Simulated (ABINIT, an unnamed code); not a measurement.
**Iridium (Fm-3m): phonons and their coupling to the electrons**

Aim: phonons of metallic Iridium (Fm-3m) and how strongly they couple to the electrons.

Program: ABINIT 10.8.3. Level of theory: DFT PBE, scalar-relativistic, plane waves, PseudoDojo norm-conserving pseudopotentials. Results are calculated unless marked as measured.

This is a report of a sequence of runs, with most program output left out.

The database entry behind the starting cell differs from later determinations by our own check (0.1 to 0.3 % short, probably kX units), so it need not match the best structure at ambient conditions.

## (1) The starting structure

The structure is cubic, space group Fm-3m (No. 225). The conventional cell has a = 3.831 Å, b = 3.831 Å, c = 3.831 Å, α = 90.00°, β = 90.00°, γ = 90.00°. Ir has 12 Ir at 2.71 Å nearest.

Structure file:

```cif
data_structure
_symmetry_space_group_name_H-M 'Fm-3m'
_symmetry_Int_Tables_number 225
_cell_length_a 3.8312
_cell_length_b 3.8312
_cell_length_c 3.8312
_cell_angle_alpha 90.000
_cell_angle_beta 90.000
_cell_angle_gamma 90.000
_cell_volume 56.23
loop_
_atom_site_label
_atom_site_type_symbol
_atom_site_symmetry_multiplicity
_atom_site_Wyckoff_symbol
_atom_site_fract_x
_atom_site_fract_y
_atom_site_fract_z
_atom_site_occupancy
Ir1 Ir 4 a 0.00000 0.00000 0.00000 1
```

## (2) A probe with smearing

A first run with smearing and empty bands tells whether the crystal has a gap, which decides between fixed occupations and smearing later on.

File probe.abi:

```
# ground state
tolvrs 1.0d-08
prtden 1
prtwf 1

# basis, mesh and filling
ecut 30.0
ngkpt 8 8 8
nshiftk 1
shiftk 0.0 0.0 0.0
istwfk *1
occopt 7
tsmear 0.005
nband 15
nstep 100
diemac 9.0
prtebands 0
prtgsr 0

# cell and atoms
acell 5.119395628 5.119395628 5.119395628
rprim 
    0.0 0.7071067812 0.7071067812
    0.7071067812 0.0 0.7071067812
    0.7071067812 0.7071067812 0.0
ntypat 1
znucl 77
natom 1
typat 1
xred 
    0.0 0.0 0.0
pp_dirpath "./pseudo"
pseudos "Ir.upf"
```

Run with:

```sh
$ OMP_NUM_THREADS=1 mpirun -n 8 abinit probe.abi > probe.log
```

Wall time 3.2 s (8 MPI ranks of Arm Neoverse V1, shared host); 25 s of CPU time.

Numbers from this step:

```yaml
volume_per_atom: 14.06 Å³
pressure: 11.44 GPa
gap_on_the_k_mesh: 0 eV
```

No gap opens on this mesh, so smearing is kept; the printed pressure holds the stress of the finite basis too.

## (3) Relaxation

The harmonic expansion needs vanishing forces, and a free crystal bears no stress, so cell and atoms are brought to rest. Stress is more sensitive to the basis than forces are: the last 3 Ha under the cutoff are smoothed with ecutsm, and the cutoff is raised above that of the later runs.

File relax.abi:

```
# relaxation
ionmov 2
optcell 2
dilatmx 1.08
ntime 40
tolmxf 1.0d-05
tolvrs 1.0d-14
prtwf 0
prtden 0
chksymtnons 0

# basis, mesh and filling
ecut 38.0
ecutsm 3.0
ngkpt 12 12 12
nshiftk 1
shiftk 0.0 0.0 0.0
istwfk *1
occopt 7
tsmear 0.01
nband 15
nstep 100
diemac 1000000.0
prtebands 0
prtgsr 0

# cell and atoms
acell 5.119395628 5.119395628 5.119395628
rprim 
    0.0 0.7071067812 0.7071067812
    0.7071067812 0.0 0.7071067812
    0.7071067812 0.7071067812 0.0
ntypat 1
znucl 77
natom 1
typat 1
xred 
    0.0 0.0 0.0
pp_dirpath "./pseudo"
pseudos "Ir.upf"
```

Run with:

```sh
$ OMP_NUM_THREADS=1 mpirun -n 8 abinit relax.abi > relax.log
```

It took 18 s on 8 MPI ranks.

Step by step:

| step | energy less that of the first step (eV) | largest force (eV/Å) | volume (Å³) |
| --- | --- | --- | --- |
| 1 | 0.0000 | 0.0000 | 14.06 |
| 2 | -0.0127 | 0.0000 | 14.52 |
| 3 | -0.0130 | 0.0000 | 14.46 |
| 4 | -0.0130 | 0.0000 | 14.46 |

| conventional cell, symmetrised | before | after | change |
| --- | --- | --- | --- |
| a (Å) | 3.831 | 3.867 | +0.9 % |
| b (Å) | 3.831 | 3.867 | +0.9 % |
| c (Å) | 3.831 | 3.867 | +0.9 % |
| volume (Å³/atom) | 14.06 | 14.46 | +2.9 % |

Final coordinates:

```cif
data_structure
_symmetry_space_group_name_H-M 'P 1'
_symmetry_Int_Tables_number 1
_cell_length_a 2.7347
_cell_length_b 2.7347
_cell_length_c 2.7347
_cell_angle_alpha 60.000
_cell_angle_beta 60.000
_cell_angle_gamma 60.000
_cell_volume 14.46
loop_
_atom_site_label
_atom_site_type_symbol
_atom_site_fract_x
_atom_site_fract_y
_atom_site_fract_z
_atom_site_occupancy
Ir1 Ir 0.00000 0.00000 0.00000 1
```

This step gave:

| Property | Result |
| --- | --- |
| volume per atom | 14.46 Å³ |
| pressure | 4.59e-4 GPa |

The volume changes by +2.9 % in this run and stands +2.9 % from the first cell.

## (4) Self-consistent run for the response

First-order wavefunctions inherit every error of the ground state, hence the very tight tolvrs. Smearing stays on, as the first look found no gap above 0.3 eV.

File gs.abi:

```
# ground state
tolvrs 1.0d-16
prtden 1
prtwf 1

# basis, mesh and filling
ecut 30.0
ngkpt 12 12 12
nshiftk 1
shiftk 0.0 0.0 0.0
istwfk *1
occopt 7
tsmear 0.01
nband 15
nstep 100
diemac 1000000.0
prtebands 0
prtgsr 0

# cell and atoms
acell 5.167859915 5.167859915 5.167859915
rprim 
    0.0 0.7071067812 0.7071067812
    0.7071067812 0.0 0.7071067812
    0.7071067812 0.7071067812 0.0
ntypat 1
znucl 77
natom 1
typat 1
xred 
    0.0 0.0 0.0
pp_dirpath "./pseudo"
pseudos "Ir.upf"
```

Run with:

```sh
$ OMP_NUM_THREADS=1 mpirun -n 8 abinit gs.abi > gs.log
```

It took 6.4 s on 8 MPI ranks; 50 s of CPU time.

Numbers from this step:

```yaml
pressure: -0.8694 GPa
```

The cell stands at -0.87 GPa: the relaxation ran with a smoothed and higher cutoff, and the difference is a stress of the finite basis.

## (5) Linear response at Γ

At q = 0 one unit cell holds all displacements. The response is solved for single atoms along the cell's directions, and symmetry skips those that follow from others. The crystal is treated as a metal, which screens a static field, so no field response is asked.

File dfpt_gamma.abi:

```

# common to the responses
getwfk_filepath "gso_WFK"
kptopt 2
nqpt 1
qpt 0.0 0.0 0.0
asr 0
chneut 0

# displacements
rfphon 1
rfatpol 1 1
rfdir 1 1 1
tolvrs 1.0d-10
prtwf 0
prtpot 1

# basis, mesh and filling
ecut 30.0
ngkpt 12 12 12
nshiftk 1
shiftk 0.0 0.0 0.0
istwfk *1
occopt 7
tsmear 0.01
nband 15
nstep 100
diemac 1000000.0
prtebands 0
prtgsr 0

# cell and atoms
acell 5.167859915 5.167859915 5.167859915
rprim 
    0.0 0.7071067812 0.7071067812
    0.7071067812 0.0 0.7071067812
    0.7071067812 0.7071067812 0.0
ntypat 1
znucl 77
natom 1
typat 1
xred 
    0.0 0.0 0.0
pp_dirpath "./pseudo"
pseudos "Ir.upf"
```

Run with:

```sh
$ OMP_NUM_THREADS=1 mpirun -n 8 abinit dfpt_gamma.abi > dfpt_gamma.log
```

Wall time 19 s (8 MPI ranks).

With one atom there are acoustic modes alone, which should vanish; they come out at 2.88 cm⁻¹ in size, the error that the sum rule removes later.

## (6) Linear response on the mesh

Linear response treats each wavevector of the 4×4×4 mesh in the unit cell; the first-order potentials are kept for the electron-phonon matrix elements.

File dfpt_q.abi:

```
ndtset 7

# wavevectors
qpt1 0.25 0.0 0.0
qpt2 0.5 0.0 0.0
qpt3 0.25 0.25 0.0
qpt4 0.5 0.25 0.0
qpt5 -0.25 0.25 0.0
qpt6 0.5 0.5 0.0
qpt7 -0.25 0.5 0.25

# displacements
getwfk_filepath "gso_WFK"
getwfq_filepath "gso_WFK"
kptopt 3
nqpt 1
rfphon 1
rfatpol 1 1
rfdir 1 1 1
tolvrs 1.0d-10
prtwf 0
prtpot 1

# basis, mesh and filling
ecut 30.0
ngkpt 12 12 12
nshiftk 1
shiftk 0.0 0.0 0.0
istwfk *1
occopt 7
tsmear 0.01
nband 15
nstep 100
diemac 1000000.0
prtebands 0
prtgsr 0

# cell and atoms
acell 5.167859915 5.167859915 5.167859915
rprim 
    0.0 0.7071067812 0.7071067812
    0.7071067812 0.0 0.7071067812
    0.7071067812 0.7071067812 0.0
ntypat 1
znucl 77
natom 1
typat 1
xred 
    0.0 0.0 0.0
pp_dirpath "./pseudo"
pseudos "Ir.upf"
```

Run with:

```sh
$ OMP_NUM_THREADS=1 mpirun -n 8 abinit dfpt_q.abi > dfpt_q.log
```

Elapsed: 24 min, on 8 MPI ranks.

Numbers from this step:

- lowest mode on the q mesh (acoustic ones at the zone centre apart): 85.25 cm⁻¹

Frequencies (cm⁻¹) before the sum rule at the irreducible wavevectors but Γ, which is solved apart; negative means imaginary. Frequencies by wavevector:

| q (fractions) | star | mode 1 | mode 2 | mode 3 |
| --- | --- | --- | --- | --- |
| 0.25 0 0 | 8 | 85.25 | 85.25 | 163.3 |
| 0.5 0 0 | 4 | 113.7 | 113.7 | 193.5 |
| 0.25 0.25 0 | 6 | 111.4 | 111.4 | 174.7 |
| 0.5 0.25 0 | 24 | 132.7 | 148.6 | 182.2 |
| -0.25 0.25 0 | 12 | 123.5 | 137.6 | 182.9 |
| 0.5 0.5 0 | 3 | 141.3 | 141.3 | 191.1 |
| -0.25 0.5 0.25 | 6 | 157.6 | 164.4 | 164.4 |

## (7) Interpolated phonon bands

anaddb transforms the dynamical matrices to force constants and back along the path; points of the mesh come back as solved, but for the sum rule and, in polar crystals, the LO-TO term at Γ; the rest is interpolation.

File anaddb.abi:

```
ddb_filepath "all_DDB"
output_file "anaddb.abo"
outdata_prefix "anaddb"
ifcflag 1
ngqpt 4 4 4
nqshft 1
q1shft 0.0 0.0 0.0
asr 1
chneut 0
dipdip 0
dipquad 0
quadquad 0
enunit 0
eivec 0
nph1l 62
qph1l 
    0.0 0.0 0.0 1.0
    0.05 0.0 0.05 1.0
    0.1 0.0 0.1 1.0
    0.15 0.0 0.15 1.0
    0.2 0.0 0.2 1.0
    0.25 0.0 0.25 1.0
    0.3 0.0 0.3 1.0
    0.35 0.0 0.35 1.0
    0.4 0.0 0.4 1.0
    0.45 0.0 0.45 1.0
    0.5 0.0 0.5 1.0
    0.5125 0.025 0.5125 1.0
    0.525 0.05 0.525 1.0
    0.5375 0.075 0.5375 1.0
    0.55 0.1 0.55 1.0
    0.5625 0.125 0.5625 1.0
    0.575 0.15 0.575 1.0
    0.5875 0.175 0.5875 1.0
    0.6 0.2 0.6 1.0
    0.6125 0.225 0.6125 1.0
    0.625 0.25 0.625 1.0
    0.375 0.375 0.75 1.0
    0.3375 0.3375 0.675 1.0
    0.3 0.3 0.6 1.0
    0.2625 0.2625 0.525 1.0
    0.225 0.225 0.45 1.0
    0.1875 0.1875 0.375 1.0
    0.15 0.15 0.3 1.0
    0.1125 0.1125 0.225 1.0
    0.075 0.075 0.15 1.0
    0.0375 0.0375 0.075 1.0
    0.0 0.0 0.0 1.0
    0.05 0.05 0.05 1.0
    0.1 0.1 0.1 1.0
    0.15 0.15 0.15 1.0
    0.2 0.2 0.2 1.0
    0.25 0.25 0.25 1.0
    0.3 0.3 0.3 1.0
    0.35 0.35 0.35 1.0
    0.4 0.4 0.4 1.0
    0.45 0.45 0.45 1.0
    0.5 0.5 0.5 1.0
    0.5 0.475 0.525 1.0
    0.5 0.45 0.55 1.0
    0.5 0.425 0.575 1.0
    0.5 0.4 0.6 1.0
    0.5 0.375 0.625 1.0
    0.5 0.35 0.65 1.0
    0.5 0.325 0.675 1.0
    0.5 0.3 0.7 1.0
    0.5 0.275 0.725 1.0
    0.5 0.25 0.75 1.0
    0.5 0.225 0.725 1.0
    0.5 0.2 0.7 1.0
    0.5 0.175 0.675 1.0
    0.5 0.15 0.65 1.0
    0.5 0.125 0.625 1.0
    0.5 0.1 0.6 1.0
    0.5 0.075 0.575 1.0
    0.5 0.05 0.55 1.0
    0.5 0.025 0.525 1.0
    0.5 0.0 0.5 1.0
```

File mrgddb.in:

```
all_DDB
merged
8
dfpt_gammao_DDB
dfpt_qo_DS1_DDB
dfpt_qo_DS2_DDB
dfpt_qo_DS3_DDB
dfpt_qo_DS4_DDB
dfpt_qo_DS5_DDB
dfpt_qo_DS6_DDB
dfpt_qo_DS7_DDB
```

Run with:

```sh
$ mrgddb < mrgddb.in > mrgddb.log
$ OMP_NUM_THREADS=1 anaddb anaddb.abi > anaddb.log
```

Elapsed: 0.51 s, on 1 thread.

This step gave:

| Quantity | Value |
| --- | --- |
| lowest frequency on the path | 0 cm⁻¹ |

Anaddb. The phonon branches at the labelled points (cm⁻¹):

| point | branch 1 | branch 2 | branch 3 |
| --- | --- | --- | --- |
| Γ | 0 | 0 | 0 |
| halfway | 111 | 111 | 175 |
| X | 141 | 141 | 191 |
| halfway | 142 | 148 | 186 |
| U | 141 | 164 | 174 |
| jump to K | 141 | 164 | 174 |
| halfway | 103 | 114 | 174 |
| Γ | 0 | 0 | 0 |
| halfway | 85 | 85 | 163 |
| L | 114 | 114 | 194 |
| halfway | 133 | 146 | 182 |
| W | 158 | 164 | 164 |
| halfway | 148 | 149 | 182 |
| X | 141 | 141 | 191 |

All branches are real along the path.

## (8) Density of states

Sums over the zone need many more wavevectors than were solved, so the interpolation is sampled on a dense mesh.

File anaddb.abi:

```
ddb_filepath "all_DDB"
output_file "anaddb.abo"
outdata_prefix "anaddb"
ifcflag 1
ngqpt 4 4 4
nqshft 1
q1shft 0.0 0.0 0.0
asr 1
chneut 0
dipdip 0
dipquad 0
quadquad 0
prtdos 2
ng2qpt 20 20 20
dosdeltae 4.5563e-06
ntemper 11
temperinc 100.0
tempermin 0.0
```

Run with:

```sh
$ OMP_NUM_THREADS=1 anaddb anaddb.abi > anaddb.log
```

Wall time 0.66 s (1 thread).

This step gave:

| Quantity | Value |
| --- | --- |
| share of modes beyond 3i cm⁻¹ on the dense interpolated mesh | 0 |
| zero-point energy per atom | 26.8 meV |
| heat capacity at 300 K | 23.93 J/(mol atoms K) |
| vibrational entropy at 300 K | 35.40 J/(mol atoms K) |

Tetrahedra. Table of phonon density of states by wavenumber; read off at these points:

| wavenumber (cm⁻¹) | phonon density of states (1/cm⁻¹/cell) |
| --- | --- |
| 5.0 | 0 |
| 10.0 | 2.0e-5 |
| 15.0 | 4.0e-5 |
| 20.0 | 8.0e-5 |
| 25.0 | 2.8e-4 |
| 30.0 | 3.8e-4 |
| 35.0 | 5.3e-4 |
| 40.0 | 7.9e-4 |
| 45.0 | 0.00103 |
| 50.0 | 0.0013 |
| 55.0 | 0.00168 |
| 60.0 | 0.00206 |
| 65.0 | 0.00252 |
| 70.0 | 0.00314 |
| 75.0 | 0.00382 |
| 80.0 | 0.00458 |
| 85.0 | 0.00563 |
| 90.0 | 0.00687 |
| 95.0 | 0.00847 |
| 100.0 | 0.0105 |
| 105.0 | 0.0133 |
| 110.0 | 0.0177 |
| 115.0 | 0.0263 |
| 120.0 | 0.0296 |
| 125.0 | 0.0324 |
| 130.0 | 0.0361 |
| 135.0 | 0.0411 |
| 140.0 | 0.0508 |
| 142.0 | 0.0585 |
| 145.0 | 0.0398 |
| 150.0 | 0.0302 |
| 155.0 | 0.0232 |
| 160.0 | 0.0188 |
| 165.0 | 0.00533 |
| 170.0 | 0.0117 |
| 175.0 | 0.0276 |
| 180.0 | 0.0458 |
| 183.0 | 0.0797 |
| 185.0 | 0.0743 |
| 190.0 | 0.0267 |
| 195.0 | 0 |

Harmonic thermodynamic functions per atom, summed over the density of states scaled to three modes an atom; melting is ignored. Thermodynamic functions:

| T (K) | F_vib (meV/atom) | S (J/mol-atom/K) | C_V (J/mol-atom/K) |
| --- | --- | --- | --- |
| 0 | 26.8 | 0 | 0 |
| 50 | 26.45 | 2.776 | 7.572 |
| 100 | 22.76 | 11.63 | 17.57 |
| 200 | 2.76 | 25.9 | 22.75 |
| 300 | -29.3 | 35.4 | 23.93 |
| 400 | -69.75 | 42.35 | 24.37 |
| 500 | -116.6 | 47.81 | 24.57 |
| 600 | -168.5 | 52.3 | 24.68 |
| 700 | -224.8 | 56.11 | 24.75 |
| 800 | -284.7 | 59.42 | 24.8 |
| 900 | -347.8 | 62.34 | 24.83 |
| 1000 | -413.8 | 64.96 | 24.85 |

At 300 K the heat capacity has reached 96 % of the Dulong-Petit value.

## (9) Levels on a dense mesh

The coupling is a sum over pairs of states at the Fermi level and needs a much denser mesh than the density does.

File nscf.abi:

```
# bands on a dense mesh
iscf -2
getden_filepath "gso_DEN"
tolwfr 1.0d-16
nbdbuf 2
prtwf 1

# basis, mesh and filling
ecut 30.0
ngkpt 24 24 24
nshiftk 1
shiftk 0.0 0.0 0.0
istwfk *1
occopt 7
tsmear 0.01
nband 15
nstep 100
diemac 1000000.0
prtebands 0
prtgsr 0

# cell and atoms
acell 5.167859915 5.167859915 5.167859915
rprim 
    0.0 0.7071067812 0.7071067812
    0.7071067812 0.0 0.7071067812
    0.7071067812 0.7071067812 0.0
ntypat 1
znucl 77
natom 1
typat 1
xred 
    0.0 0.0 0.0
pp_dirpath "./pseudo"
pseudos "Ir.upf"
```

Run with:

```sh
$ OMP_NUM_THREADS=1 mpirun -n 8 abinit nscf.abi > nscf.log
```

The job ended after 21 s (8 MPI ranks; 2.7 min of CPU time).

## (10) Coupling on the Fermi surface

The double-delta sum over the Fermi surface is done by tetrahedra, which need no width.

File eph.abi:

```
# electron-phonon driver
optdriver 7
eph_task 1
getwfk_filepath "nscfo_WFK"
getddb_filepath "all_DDB"
getdvdb_filepath "all_DVDB"
ddb_ngqpt 4 4 4
eph_intmeth 2
eph_fsewin 0.15
symdynmat 0
dipdip 0
dipquad 0
quadquad 0
ph_ngqpt 12 12 12
ph_nqshift 1
ph_qshift 0.0 0.0 0.0
ph_intmeth 1
ph_smear 3.0 meV
ph_ndivsm 8
ph_nqpath 3
ph_qpath 
    0.0 0.0 0.0
    0.5 0.0 0.5
    0.625 0.25 0.625
prtphdos 0

# basis, mesh and filling
ecut 30.0
ngkpt 24 24 24
nshiftk 1
shiftk 0.0 0.0 0.0
istwfk *1
occopt 7
tsmear 0.01
nband 15
nstep 100
diemac 1000000.0
prtebands 0
prtgsr 0

# cell and atoms
acell 5.167859915 5.167859915 5.167859915
rprim 
    0.0 0.7071067812 0.7071067812
    0.7071067812 0.0 0.7071067812
    0.7071067812 0.7071067812 0.0
ntypat 1
znucl 77
natom 1
typat 1
xred 
    0.0 0.0 0.0
pp_dirpath "./pseudo"
pseudos "Ir.upf"
```

Run with:

```sh
$ mrgdv merge all_DVDB dfpt_gammao_POT1 dfpt_qo_DS1_POT1 dfpt_qo_DS1_POT2 dfpt_qo_DS2_POT1 dfpt_qo_DS2_POT2 dfpt_qo_DS3_POT1 dfpt_qo_DS4_POT1 dfpt_qo_DS4_POT2 dfpt_qo_DS4_POT3 dfpt_qo_DS5_POT1 dfpt_qo_DS5_POT3 dfpt_qo_DS6_POT1 dfpt_qo_DS7_POT1 dfpt_qo_DS7_POT2
$ OMP_NUM_THREADS=1 mpirun -n 8 abinit eph.abi > eph.log
```

The job ended after 68 s (8 MPI ranks; 9.1 min of CPU time).

Numbers from this step:

```
electron-phonon coupling constant                   : 0.5237
density of states at the Fermi level                : 0.9360 states/eV/cell
logarithmic mean frequency weighted by the coupling : 203.7 K
```

Couplings of single modes at the solved wavevectors; frequencies and widths converted from Hartree. Mode couplings:

| q (fractions) | mode | frequency (cm⁻¹) | lambda | linewidth (GHz) |
| --- | --- | --- | --- | --- |
| 0.25 0 0 | 1 | 85.3 | 0.1908 | 15.17 |
| 0.25 0 0 | 2 | 85.3 | 0.1912 | 15.2 |
| 0.25 0 0 | 3 | 163.4 | 0.0856 | 24.98 |
| 0.5 0 0 | 1 | 113.8 | 0.1812 | 25.65 |
| 0.5 0 0 | 2 | 113.8 | 0.1808 | 25.58 |
| 0.5 0 0 | 3 | 193.5 | 0.0799 | 32.7 |
| 0.25 0.25 0 | 1 | 111.4 | 0.0878 | 11.92 |
| 0.25 0.25 0 | 2 | 111.4 | 0.088 | 11.95 |
| 0.25 0.25 0 | 3 | 174.7 | 0.0137 | 4.59 |
| 0.5 0.25 0 | 1 | 132.7 | 0.1513 | 29.14 |
| 0.5 0.25 0 | 2 | 148.6 | 0.2626 | 63.42 |
| 0.5 0.25 0 | 3 | 182.2 | 0.1505 | 54.61 |
| -0.25 0.25 0 | 1 | 123.6 | 0.1327 | 22.15 |
| -0.25 0.25 0 | 2 | 137.7 | 0.4039 | 83.64 |
| -0.25 0.25 0 | 3 | 182.9 | 0.1773 | 64.83 |
| 0.5 0.5 0 | 1 | 141.3 | 0.0749 | 16.34 |
| 0.5 0.5 0 | 2 | 141.3 | 0.0749 | 16.34 |
| 0.5 0.5 0 | 3 | 191.1 | 0.2794 | 111.5 |
| -0.25 0.5 0.25 | 1 | 157.6 | 0.1612 | 43.75 |
| -0.25 0.5 0.25 | 2 | 164.5 | 0.21 | 62.08 |
| -0.25 0.5 0.25 | 3 | 164.5 | 0.208 | 61.48 |

ω_log is not in the output file: it is worked out here from the mode couplings with the weights of the stars. The run also writes an interpolated α²F; it is smeared by 3 meV, which distorts soft spectra, and is not used here.

λ sums to 0.52 on the q mesh, where the acoustic modes at Γ count as zero; the strongest single coupling, 0.40, is that of mode 2 at q = (-0.25 0.25 0) (the Gaussian sums give totals of 0.48 and 0.46).

## (11) Coupling on the Fermi surface

The same sum with Gaussians of 0.14 eV shows how far λ hangs on the way of summing.

Edit eph.abi of step 10 so:

```diff
@@ -7,3 +7,4 @@
 ddb_ngqpt 4 4 4
-eph_intmeth 2
+eph_intmeth 1
+eph_fsmear 0.005
 eph_fsewin 0.15
```

Run with:

```sh
$ OMP_NUM_THREADS=1 mpirun -n 8 abinit eph.abi > eph.log
```

Run time: 2.1 min. Hardware: 8 MPI ranks; 16 min of CPU time.

Numbers from this step:

```
electron-phonon coupling constant                   : 0.4752
logarithmic mean frequency weighted by the coupling : 199.5 K
```

Couplings of single modes at the solved wavevectors; frequencies and widths converted from Hartree. Mode couplings:

| q (fractions) | mode | frequency (cm⁻¹) | lambda | linewidth (GHz) |
| --- | --- | --- | --- | --- |
| 0.25 0 0 | 1 | 85.3 | 0.2117 | 16.83 |
| 0.25 0 0 | 2 | 85.3 | 0.2117 | 16.83 |
| 0.25 0 0 | 3 | 163.4 | 0.0907 | 26.45 |
| 0.5 0 0 | 1 | 113.8 | 0.1441 | 20.4 |
| 0.5 0 0 | 2 | 113.8 | 0.1441 | 20.4 |
| 0.5 0 0 | 3 | 193.5 | 0.0754 | 30.87 |
| 0.25 0.25 0 | 1 | 111.4 | 0.1116 | 15.15 |
| 0.25 0.25 0 | 2 | 111.4 | 0.1116 | 15.15 |
| 0.25 0.25 0 | 3 | 174.7 | 0.035 | 11.67 |
| 0.5 0.25 0 | 1 | 132.7 | 0.1523 | 29.34 |
| 0.5 0.25 0 | 2 | 148.6 | 0.2278 | 55 |
| 0.5 0.25 0 | 3 | 182.2 | 0.1279 | 46.41 |
| -0.25 0.25 0 | 1 | 123.6 | 0.1573 | 26.25 |
| -0.25 0.25 0 | 2 | 137.7 | 0.2657 | 55.02 |
| -0.25 0.25 0 | 3 | 182.9 | 0.1249 | 45.67 |
| 0.5 0.5 0 | 1 | 141.3 | 0.1815 | 39.63 |
| 0.5 0.5 0 | 2 | 141.3 | 0.1815 | 39.63 |
| 0.5 0.5 0 | 3 | 191.1 | 0.1951 | 77.87 |
| -0.25 0.5 0.25 | 1 | 157.6 | 0.1475 | 40.02 |
| -0.25 0.5 0.25 | 2 | 164.5 | 0.1644 | 48.6 |
| -0.25 0.5 0.25 | 3 | 164.5 | 0.1644 | 48.6 |

ω_log is not in the output file: it is worked out here from the mode couplings with the weights of the stars. The run also writes an interpolated α²F; it is smeared by 3 meV, which distorts soft spectra, and is not used here.

λ sums to 0.48 on the q mesh, where the acoustic modes at Γ count as zero, against 0.52 by tetrahedra; the strongest single coupling, 0.27, is that of mode 2 at q = (-0.25 0.25 0).

## (12) Coupling on the Fermi surface

The same sum with Gaussians of 0.27 eV shows how far λ hangs on the way of summing.

Edit eph.abi of step 11 so:

```diff
@@ -8,3 +8,3 @@
 eph_intmeth 1
-eph_fsmear 0.005
+eph_fsmear 0.01
 eph_fsewin 0.15
```

Elapsed: 2 min, on 8 MPI ranks.

Numbers from this step:

```
electron-phonon coupling constant                   : 0.4579
logarithmic mean frequency weighted by the coupling : 201.1 K
```

(Part 1 of 2 ends here.)

[Host names and launcher messages were left out of these logs when they were recorded.]

[Logs are printed without paths, hosts, clocks, repeated set-up lines and the standing remarks that a program may print on its own settings, such as how far it seeks lower states.]

[Hosts, paths, dates, database ids (printed as entryN), source tags and the programs' standing remarks are cut or masked in the printed files.]
